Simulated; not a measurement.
# Collinear magnetic orders of NiCl2, part 2 of 2

Wanted: the moments of NiCl2 and the energy of each order that was tried.

Plane-wave spin-polarised DFT; first run at PBEsol with U = 6 eV on Ni d; each input names its own settings.

So far, largest site moment (μB): step 2 (run 1 (ferro +)) 1.69; step 3 (run 2 (antiferro q=(0,1/2,1/2) +−)) 1.70; step 4 (run 3 (antiferro q=(0,0,1/2) +−)) 1.70; step 5 (run 4 (antiferro q=(1/2,1/2,1/2) +−)) 1.69.

The database entry behind the starting cell differs from later determinations by our own check (an axis about 1.8 % long against later determinations), so it need not match the best structure at ambient conditions.

## (6) Order 5, typed as ferro +

Level of this step: PBEsol with U = 6 eV on Ni d; plane-wave spin-polarised DFT, collinear, PAW, self-consistent single point; PAW set soft_1.

The same order again, its shells started from the orbital state of the lowest run.

input.yaml

```yaml
crystal:
  lattice:
    - [1.7715, 1.0227760019, 5.7783333333]
    - [-1.7715, 1.0227760019, 5.7783333333]
    - [0.0, -2.0455520037, 5.7783333333]
  atoms:
    - { symbol: Ni, position: [0.0, 0.0, 0.0], spin: 2.0 }
    - { symbol: Cl, position: [0.25, 0.25, 0.25] }
    - { symbol: Cl, position: [0.75, 0.75, 0.75] }
magnetization:
  spin_polarized: true
kpoints:
  mp_grid: { grid: [10, 10, 10] }
hamiltonian:
  xc: pbesol
  hubbard:
    occupation_matrices:
      a0_more:
        matrix:
          - [0.998, 0.0, 0.0, 0.0, 0.0]
          - [0.0, 0.998, 0.0, 0.0, 0.0]
          - [0.0, 0.0, 0.998, 0.0, 0.0]
          - [0.0, 0.0, 0.0, 0.998, 0.0]
          - [0.0, 0.0, 0.0, 0.0, 0.998]
      a0_less:
        matrix:
          - [0.997, 0.0, 0.0, 0.0, 0.0]
          - [0.0, 0.4446, 0.0, 0.0, 0.3846]
          - [0.0, 0.0, 0.4446, 0.3846, 0.0]
          - [0.0, 0.0, 0.3846, 0.729, 0.0]
          - [0.0, 0.3846, 0.0, 0.0, 0.729]
    sites:
      - { site: 0, l: d, u_eff: 6.0, starting_ns: [{ spin: up, occupation_matrix: a0_more }, { spin: down, occupation_matrix: a0_less }] }
    projectors: ortho-atomic
  pseudopotentials: { kind: paw, paw: { folder: soft_1 }, xc_functional: pbe }
scf:
  occupations: { method: fermi_dirac, width: 0.05 }
  lower_state_search: "off"
checkpoint:
  write: ground.run
  compress: false
  write_wavefunctions: false
  write_every: 100000
```

The run is started by

```bash
$ dft run input.yaml --threads 4 --pin off --max-ram 8192MiB --backend cpu --events-out ev --progress --plain --runs-dir out
```

Numbers of over 12 decimals in the logs are rounded to 6 here.

The log of the run:

```text
[...]
Crystal: 3 atoms, lattice volume = 62.817 Å³
Basis set: ecut = 420 eV, 1219 PW (Γ), FFT grids on a1−a3, a2−a3, a3
Bands: 21, of which v1, the nominal top of the filled ones, is band 16 counted from 1 (15 counted from 0)
Symmetry: 12 space group operations
[...]
k-points: 116 of 1000
[...]
Starting moments: Σ|m| = 2 μB on 1 of 3 sites
[...]
Per-site moments (μB) at R_I (Å): [(1.693763, 1.032990), (0.123561, 1.032990), (0.123561, 1.032990)]
Free energy (F): -7926.879726 eV
[...]
Internal energy: -7926.879726 eV  (E = F + TS)
E sigma→0 (E₀):  -7926.879726 eV
Fermi energy:    5.200012 eV
[...]
--- Specified on-site occupations, and those of the state reported ---
  electrons in the specified blocks: 8.3342 specified, 8.3357 found
[...]
Occupation matrices written to <dir>
[key lines of the parts left out:]
SCF converged after 13 iterations
Magnetization: 2.0000 μB (17.0000 up, 15.0000 down)
```

It took 6.6 s on 4 threads of Arm Neoverse V1, shared host; peak memory 0.52 GiB; 25 s of CPU time.

The run ends ferromagnetic, with moments up to 1.69 μB.

It ends on the same state as the earlier run of this order.

## (7) Run 6 (antiferro q=(0,0,1/2) +−)

An open shell under U can end in several orbital states, so this order is run again from the occupation matrices of the lowest run so far.

input.yaml, as its differences from that of step 6:

```diff
@@ -4,7 +4,10 @@
     - [-1.7715, 1.0227760019, 5.7783333333]
-    - [0.0, -2.0455520037, 5.7783333333]
+    - [0.0, -4.0911040074, 11.5566666666]
   atoms:
     - { symbol: Ni, position: [0.0, 0.0, 0.0], spin: 2.0 }
-    - { symbol: Cl, position: [0.25, 0.25, 0.25] }
-    - { symbol: Cl, position: [0.75, 0.75, 0.75] }
+    - { symbol: Ni, position: [0.0, 0.0, 0.5], spin: -2.0 }
+    - { symbol: Cl, position: [0.25, 0.25, 0.125] }
+    - { symbol: Cl, position: [0.25, 0.25, 0.625] }
+    - { symbol: Cl, position: [0.75, 0.75, 0.375] }
+    - { symbol: Cl, position: [0.75, 0.75, 0.875] }
 magnetization:
@@ -12,3 +15,3 @@
 kpoints:
-  mp_grid: { grid: [10, 10, 10] }
+  mp_grid: { grid: [10, 10, 5] }
 hamiltonian:
@@ -33,2 +36,3 @@
       - { site: 0, l: d, u_eff: 6.0, starting_ns: [{ spin: up, occupation_matrix: a0_more }, { spin: down, occupation_matrix: a0_less }] }
+      - { site: 1, l: d, u_eff: 6.0, starting_ns: [{ spin: up, occupation_matrix: a0_less }, { spin: down, occupation_matrix: a0_more }] }
     projectors: ortho-atomic
```

The log of the run:

```text
[...]
Crystal: 6 atoms, lattice volume = 125.634 Å³
Basis set: ecut = 420 eV, 2451 PW (Γ)
Bands: 41, of which v1, the nominal top of the filled ones, is band 32 counted from 1 (31 counted from 0)
Symmetry: 4 space group operations
[...]
k-points: 141 of 500
[...]
Starting moments: Σ|m| = 4 μB on 2 of 6 sites
[...]
Free energy (F): -15853.748834 eV
[...]
Internal energy: -15853.748834 eV  (E = F + TS)
E sigma→0 (E₀):  -15853.748834 eV
Fermi energy:    5.207123 eV
[...]
--- Specified on-site occupations, and those of the state reported ---
  electrons in the specified blocks: 16.6684 specified, 16.6642 found
[...]
Occupation matrices written to <dir>
[key lines of the parts left out:]
SCF converged after 14 iterations
Magnetization: 0.0000 μB (32.0000 up, 32.0000 down)
```

The job ended after 15 s (4 threads; peak memory 1.3 GiB).

The run ends antiferromagnetic, with moments up to 1.70 μB, 1.77 meV an atom above the first run in free energy.

It ends on the same state as the earlier run of this order.

## (8) Run 7 (antiferro q=(0,1/2,1/2) +−)

The same order again, its shells started from the orbital state of the lowest run.

input.yaml, the sections that differ from step 7:

```yaml
crystal:
  lattice:
    - [1.7715, 1.0227760019, 5.7783333333]
    - [-3.543, 2.0455520038, 11.5566666666]
    - [-1.7715, -1.0227760018, 11.5566666666]
  atoms:
    - { symbol: Ni, position: [0.0, 0.0, 0.0], spin: 2.0 }
    - { symbol: Ni, position: [0.0, 0.5, 0.0], spin: -2.0 }
    - { symbol: Cl, position: [0.25, 0.0, 0.25] }
    - { symbol: Cl, position: [0.25, 0.5, 0.25] }
    - { symbol: Cl, position: [0.75, 0.0, 0.75] }
    - { symbol: Cl, position: [0.75, 0.5, 0.75] }
kpoints:
  mp_grid: { grid: [10, 5, 10] }
# magnetization, hamiltonian, scf, checkpoint: as in step 7
```

The log of the run:

```text
[...]
Crystal: 6 atoms, lattice volume = 125.634 Å³
Basis set: ecut = 420 eV, 2461 PW (Γ)
Bands: 41, of which v1, the nominal top of the filled ones, is band 32 counted from 1 (31 counted from 0)
Symmetry: 4 space group operations
[...]
k-points: 156 of 500
[...]
Starting moments: Σ|m| = 4 μB on 2 of 6 sites
[...]
Free energy (F): -15853.745609 eV
[...]
Internal energy: -15853.745609 eV  (E = F + TS)
E sigma→0 (E₀):  -15853.745609 eV
Fermi energy:    5.186593 eV
[...]
--- Specified on-site occupations, and those of the state reported ---
  electrons in the specified blocks: 16.6684 specified, 16.6619 found
[...]
Occupation matrices written to <dir>
[key lines of the parts left out:]
SCF converged after 16 iterations
Magnetization: 0.0000 μB (32.0000 up, 32.0000 down)
```

Elapsed: 25 s, on 4 threads; peak memory 1.5 GiB.

The run ends antiferromagnetic, with moments up to 1.70 μB, 2.31 meV an atom above the first run in free energy.

It ends on the same state as the earlier run of this order.

## (9) Energies of the orders

Lowest of the starts tried; no proof of the ground state. Ranking, by row:

```csv
typed order,final state,order kept,energy over the lowest (meV an atom),energy (meV a magnetic atom),largest moment (μB),net moment (μB a cell),atoms
"antiferro q=(1/2,1/2,1/2) +-",antiferromagnetic,yes,0,0,1.692,0,6
ferro +,ferromagnetic,yes,0.643,1.929,1.694,2,3
"antiferro q=(0,0,1/2) +-",antiferromagnetic,yes,2.413,7.238,1.698,0,6
"antiferro q=(0,1/2,1/2) +-",antiferromagnetic,yes,2.95,8.851,1.7,0,6
```

## (10) Against a Heisenberg model

Couplings from a run on the lowest state (constrained moments), the nearest shells, then any above a tenth of the largest J:

```csv
pair,distance (Å),mean J (meV),range within the shell (meV)
Ni–Ni,3.54,0.899,0
Ni–Ni,6.13,0.0113,0.0056
Ni–Ni,7.08,-0.165,0.052
Ni–Ni,7.92,-0.0146,0
Ni–Ni,9.37,-3.7e-4,0
Ni–Ni,10.02,-3.3e-4,0
```

With E = −Σ J e·e over ordered pairs, summed pair by pair out to 10.63 Å, the orders cost (meV a magnetic atom):

```csv
typed order,self-consistent,from the couplings
"antiferro q=(1/2,1/2,1/2) +-",0.0,0.0
ferro +,1.9,1.9
"antiferro q=(0,0,1/2) +-",7.2,7.4
"antiferro q=(0,1/2,1/2) +-",8.9,9.0
```

## (11) Results

```yaml
lowest_state_found: antiferromagnetic (typed antiferro q=(1/2,1/2,1/2) +−)
largest_site_moment_in_that_state: 1.69 μB
net_moment_a_cell_in_that_state: 0 μB
next_state: ferromagnetic, 1.93 meV a magnetic atom higher
```

**Reading.** Of the runs that finished, the antiferromagnetic state from the start «antiferro q=(1/2,1/2,1/2) +−» lies lowest, with moments up to 1.69 μB, 1.9 meV a magnetic atom below the next, a ferromagnetic state. The two lowest states lie so close that the mesh, the functional or spin–orbit coupling could swap them. The moments on Ni change by no more than 1 % between the orders, so they keep their size. The couplings rank the orders as the self-consistent runs do; the largest miss is 0.180 meV, on an order at 7.24 meV.

What this leaves open: Only 4 distinct collinear end states were compared; further patterns, canted and longer-period orders are not in the ranking. The cell is a database entry; whether it is the phase that this substance takes at low temperature was not checked, so the results belong to this structure alone. The program's own search for lower states was off in the run that this rests on.

[Logs and program files are shortened in this print: banners, set-up blocks, solver, clock and traceback lines can be left out without a mark of their own.]

[Logs are printed without paths, hosts, clocks, repeated set-up lines and the standing remarks that a program may print on its own settings, such as how far it seeks lower states.]

[Hosts, paths, dates, database ids (printed as entryN), source tags and the programs' standing remarks are cut or masked in the printed files.]

[Where a cell is said to come from a database of computed structures, the database is the Materials Project.]
